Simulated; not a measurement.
# V_Ga in GaN (F-43m), charge −3

How does the lattice of GaN (F-43m) respond to V_Ga at charge −3, and which states lie at the filling edge? The model is a cell of 54 host atoms with 1 Ga taken out.

Program: an electronic-structure code. Level of theory: plane-wave PAW DFT, r2SCAN and HSE06; relaxation and single points of a defect supercell at fixed charge in a uniform background. Results are calculated unless marked as measured.

Most raw output is cut from this account.

**1. The starting structure**

The cell holds 53 atoms: 26 Ga and 27 N. Cell: a = 9.542 Å, b = 9.542 Å, c = 9.542 Å, α = 60.0°, β = 60.0°, γ = 60.0°. It derives from GaN (space group F-43m). Nearest the centre at fractional (0.333, 0.667, 0.667): N34 at 1.95 Å, N30 at 1.95 Å, N18 at 1.95 Å, N35 at 1.95 Å, Ga17 at 3.18 Å, Ga5 at 3.18 Å, Ga13 at 3.18 Å, Ga23 at 3.18 Å. The cell carries charge −3.

As a file:

```xyz
53
Lattice="0.0000 6.7473 6.7473 6.7473 0.0000 6.7473 6.7473 6.7473 0.0000" Properties=species:S:1:pos:R:3 pbc="T T T"
Ga    0.0000    0.0000    0.0000
N     1.1245    1.1245    1.1245
Ga    2.2491    2.2491    0.0000
N     3.3736    3.3736    1.1245
Ga    4.4982    4.4982    0.0000
N     5.6227    5.6227    1.1245
Ga    2.2491    0.0000    2.2491
N     3.3736    1.1245    3.3736
Ga    4.4981    2.2491    2.2491
N     5.6228    3.3736    3.3736
Ga    6.7473    4.4982    2.2491
N     7.8719    5.6227    3.3736
Ga    4.4982    0.0000    4.4982
N     5.6227    1.1245    5.6227
Ga    6.7473    2.2491    4.4982
N     7.8719    3.3736    5.6227
Ga    8.9964    4.4982    4.4982
N    10.1209    5.6227    5.6227
Ga    0.0000    2.2491    2.2491
N     1.1245    3.3736    3.3736
Ga    2.2491    4.4981    2.2491
N     3.3736    5.6228    3.3736
Ga    4.4982    6.7473    2.2491
N     5.6227    7.8719    3.3736
Ga    2.2491    2.2491    4.4981
N     3.3736    3.3736    5.6228
Ga    4.4981    4.4981    4.4981
N     5.6228    5.6228    5.6228
Ga    6.7473    6.7473    4.4981
N     7.8719    7.8719    5.6228
Ga    4.4982    2.2491    6.7473
N     5.6227    3.3736    7.8719
Ga    6.7473    4.4981    6.7473
N     7.8719    5.6228    7.8719
N    10.1209    7.8719    7.8719
Ga    0.0000    4.4982    4.4982
N     1.1245    5.6227    5.6227
Ga    2.2491    6.7473    4.4982
N     3.3736    7.8719    5.6227
Ga    4.4982    8.9964    4.4982
N     5.6227   10.1209    5.6227
Ga    2.2491    4.4982    6.7473
N     3.3736    5.6227    7.8719
Ga    4.4981    6.7473    6.7473
N     5.6228    7.8719    7.8719
Ga    6.7473    8.9964    6.7473
N     7.8719   10.1209    7.8719
Ga    4.4982    4.4982    8.9964
N     5.6227    5.6227   10.1209
Ga    6.7473    6.7473    8.9964
N     7.8719    7.8719   10.1209
Ga    8.9964    8.9964    8.9964
N    10.1209   10.1209   10.1209
```

The host's dielectric constants go in as inputs: 6.00 for the electrons alone, 10.56 with the ions, computed on the host (DFPT, PBEsol).

The cell's shortest repeat is 9.5 Å.

**2. Relaxation, r2SCAN**

Each atom starts 0.05 Å or so off its site in a random direction: a symmetric start keeps its symmetry, and would miss off-centre moves and Jahn–Teller distortions. Forces are taken on a 2×2×2 shifted mesh. The cell holds 3 electrons more than the neutral one, with a uniform background that keeps it neutral on the whole.

File qm3.relax/input.yaml:

```yaml
crystal:
  lattice:
    - [0.0, 2.24909695, 2.24909695]
    - [2.24909695, 0.0, 2.24909695]
    - [2.24909695, 2.24909695, 0.0]
  atoms:
    - { symbol: Ga, position: [0.0, 0.0, 0.0] }
    - { symbol: "N", position: [0.25, 0.25, 0.25] }
  supercell: [3, 3, 3]
  defects: [{ vacancy: 34 }]
total_charge: -3
basis:
  ecutwfc: 500
  xc_grid: 2
hamiltonian:
  xc: r2scan
  pseudopotentials: { kind: paw, paw: { folder: soft_1 } }
kpoints:
  mp_grid: { grid: [2, 2, 2], shift: [0.5, 0.5, 0.5] }
scf:
  occupations: { method: fixed }
  max_iter: 60
output:
  forces: true
  charged_corrections:
    epsilon: 6.0
    static_epsilon: 10.56
    defect_position: [0.333333, 0.666667, 0.666667]
relax:
  f_tol: 0.02
  max_steps: 60
  random_displacement: { amplitude: 0.05, seed: 1283 }
checkpoint:
  write: "../qm3.relax.run"
  compress: false
  write_wavefunctions: true
  write_every: 100000
```

Launch:

```console
$ dft run input.yaml --threads 32 --pin off --max-ram 84787MiB --backend cuda --events-out ev --progress --plain --runs-dir out --max-vram 78GiB
```

Elapsed: 5.9 s, on 1 × NVIDIA GB200 with 32 threads of Arm Neoverse V2, shared host; peak memory 2.2 GiB.

Relaxation path:

```tsv
step	energy less that of the first step (eV)	largest force component (eV/Å)
1	0.0000	2.6558
2	-2.2729	1.2628
3	-2.6406	0.6498
4	-2.8890	0.0710
5	-2.8915	0.0019
```

The atoms that moved most (Å, from the sites as typed, ahead of the random displacement, the mean shift of all atoms taken out):

```tsv
atom	dx	dy	dz	length
N35	0.063	0.063	0.063	0.109
N34	-0.063	-0.063	0.063	0.109
N18	0.063	-0.063	-0.063	0.109
N30	-0.062	0.063	-0.063	0.108
Ga29	0.040	0.031	0.040	0.064
Ga17	0.030	0.040	0.040	0.064
Ga21	-0.030	0.040	-0.040	0.064
Ga33	0.040	0.040	0.030	0.064
```

The largest force component ends at 0.0019 eV/Å, within the tolerance of 0.02 eV/Å. The energy fell by 2.89 eV, counted from the randomly displaced start.

The atoms nearest to the centre after the run:

```tsv
atom	distance (Å)
N30	2.055
N18	2.056
N35	2.056
N34	2.060
Ga25	3.122
Ga31	3.122
Ga13	3.122
Ga29	3.124
Ga46	3.124
Ga52	3.124
Ga17	3.124
Ga23	3.125
Ga5	3.125
Ga50	3.127
Ga33	3.127
Ga21	3.127
```

**3. Single point on the relaxed structure**

This run also reports how far each state near the gap is spread.

File qm3.semi/input.yaml:

```yaml
crystal:
  checkpoint: "../qm3.relax.run"
  host: checkpoint
total_charge: -3
basis:
  ecutwfc: 500
  xc_grid: 2
hamiltonian:
  xc: r2scan
  pseudopotentials: { kind: paw, paw: { folder: soft_1 } }
kpoints:
  mp_grid: { grid: [2, 2, 2], shift: [0.5, 0.5, 0.5] }
scf:
  occupations: { method: fermi_dirac, width: 0.01 }
  max_iter: 60
output:
  forces: true
  charged_corrections:
    epsilon: 6.0
    static_epsilon: 10.56
    defect_position: [0.333333, 0.666667, 0.666667]
  eigenvalues: true
  eigenstates: { localisation: true }
checkpoint:
  read: "../qm3.relax.run"
  write: "../qm3.semi.run"
  compress: false
  write_wavefunctions: false
  write_every: 100000
```

Wall time 2.2 s (1 × NVIDIA GB200 with 32 threads); peak memory 1.6 GiB; 14 s of CPU time.

States next to the filling edge at the first k-point, on the run's own zero (eigenstates.tsv). The participation number counts the atoms that a state is spread over, of 53; bands count from 0.

```tsv
spin	band	energy (eV)	occupation	participation	largest share on	share
both	232	8.488	2.00	25.3	N35	0.10
both	233	8.781	2.00	30.6	N35	0.07
both	234	8.781	2.00	30.6	N35	0.07
both	235	9.770	2.00	3.2	N35	0.54
both	236	10.066	2.00	4.2	N30	0.45
both	237	10.066	2.00	4.2	N18	0.34
both	238	11.870	0.00	50.8	N2	0.03
both	239	13.571	0.00	48.4	Ga36	0.03
both	240	13.621	0.00	45.4	N37	0.03
both	241	13.636	0.00	47.8	Ga42	0.03
both	242	13.636	0.00	47.8	Ga38	0.03
```

Under r2SCAN at the first k-point of a 2×2×2 shifted mesh, the highest filled state is spread over 4 of 53 atoms, and the lowest empty one, 1.80 eV above it, is spread over 51 of 53 atoms.

**4. Levels and charges at this geometry, HSE06**

Exact exchange opens the gap and lessens the self-interaction that spreads bound carriers; this run is a single point, since a relaxation would cost many times more. This run also reports how far each state near the gap is spread.

qm3.hybm/input.yaml, as its differences from qm3.semi/input.yaml of step 3:

```diff
@@ -5,6 +5,6 @@
 basis:
-  ecutwfc: 500
+  ecutwfc: 420
   xc_grid: 2
 hamiltonian:
-  xc: r2scan
+  xc: hse06
   pseudopotentials: { kind: paw, paw: { folder: soft_1 } }
@@ -24,4 +24,3 @@
 checkpoint:
-  read: "../qm3.relax.run"
-  write: "../qm3.semi.run"
+  write: "../qm3.hybm.run"
   compress: false
```

Elapsed: 14 s, on 1 × NVIDIA GB200 with 32 threads; peak memory 3.2 GiB.

Under HSE06 at a 2×2×2 shifted mesh the largest force component on this structure is 0.05 eV/Å.

Under HSE06 at the first k-point of a 2×2×2 shifted mesh, the highest filled state is spread over 4 of 53 atoms, and the lowest empty one, 2.65 eV above it, is spread over 51 of 53 atoms.

From the caveats of place-levels on the HSE06 run of this state at a 2×2×2 shifted mesh, each cut to its opening words:

- charge −3: how wide its charge is, is not read beside other atoms or cores, and a band state would take no correction
- charge −3: its alignment with the host at atomic sites is doubtful: the mean over the far sites moves by +0.3772 eV from their farther parts to their nearer, more than [...]

**5. Results**

```yaml
charge: −3
total_moment: none, the run has no spin polarisation
energy_gained_in_the_first_finished_relaxation_of_this_state_as_set_up: 2.89 eV, from the randomly displaced start
largest_displacement_from_the_ideal_sites_r2scan: 0.11 Å
atoms_nearest_to_the_centre_r2scan: N 2.05, N 2.06, N 2.06, N 2.06, Ga 3.12, Ga 3.12, Ga 3.12, Ga 3.12, Ga 3.12, Ga 3.12, Ga 3.12, Ga 3.12, Ga 3.12, Ga 3.13 Å
correction_by_place_levels_image_charge_and_alignment_hse06: 3.20 eV
highest_filled_state_at_the_first_k_point_r2scan_2x2x2_shifted_mesh: spread over 4 of 53 atoms
lowest_empty_state_at_the_first_k_point_r2scan_2x2x2_shifted_mesh: 1.80 eV above it, spread over 51 of 53 atoms
highest_filled_state_at_the_first_k_point_hse06_2x2x2_shifted_mesh: spread over 4 of 53 atoms
lowest_empty_state_at_the_first_k_point_hse06_2x2x2_shifted_mesh: 2.65 eV above it, spread over 51 of 53 atoms
```

At charge −3 the cell relaxes by 2.89 eV from its start (a figure that depends in part on that start) in its first finished relaxation; after the last one (r2SCAN) atoms stand up to 0.11 Å from the ideal sites; at the first k-point (r2SCAN, 2×2×2 shifted mesh) the highest filled state is spread over 4 of 53 atoms and the lowest empty one lies 1.80 eV above it. place-levels (HSE06) holds charge −3 at 0 μB, and puts (−2/−3) at 2.29 eV above the valence top, with a gap of 3.00 eV. The energy fell by 2.891 eV from the randomly displaced start; against the sites as typed, N35 ends farthest off, by 0.11 Å, once the mean shift is taken out. Keep in mind (r2SCAN results): r2SCAN makes the gap too small and tends to spread out bound carriers.

[Logs are printed without paths, hosts, clocks, repeated set-up lines and the standing remarks that a program may print on its own settings, such as how far it seeks lower states.]

[Hosts, paths, dates, database ids (printed as entryN), source tags and the programs' standing remarks are cut or masked in the printed files.]

[A defect's name tells the site on which it was built; relaxed atoms can leave that site.]

[For some hosts the program warned that the k-mesh of the response run may be too coarse for force constants and the static dielectric constant; such warnings are not shown here.]
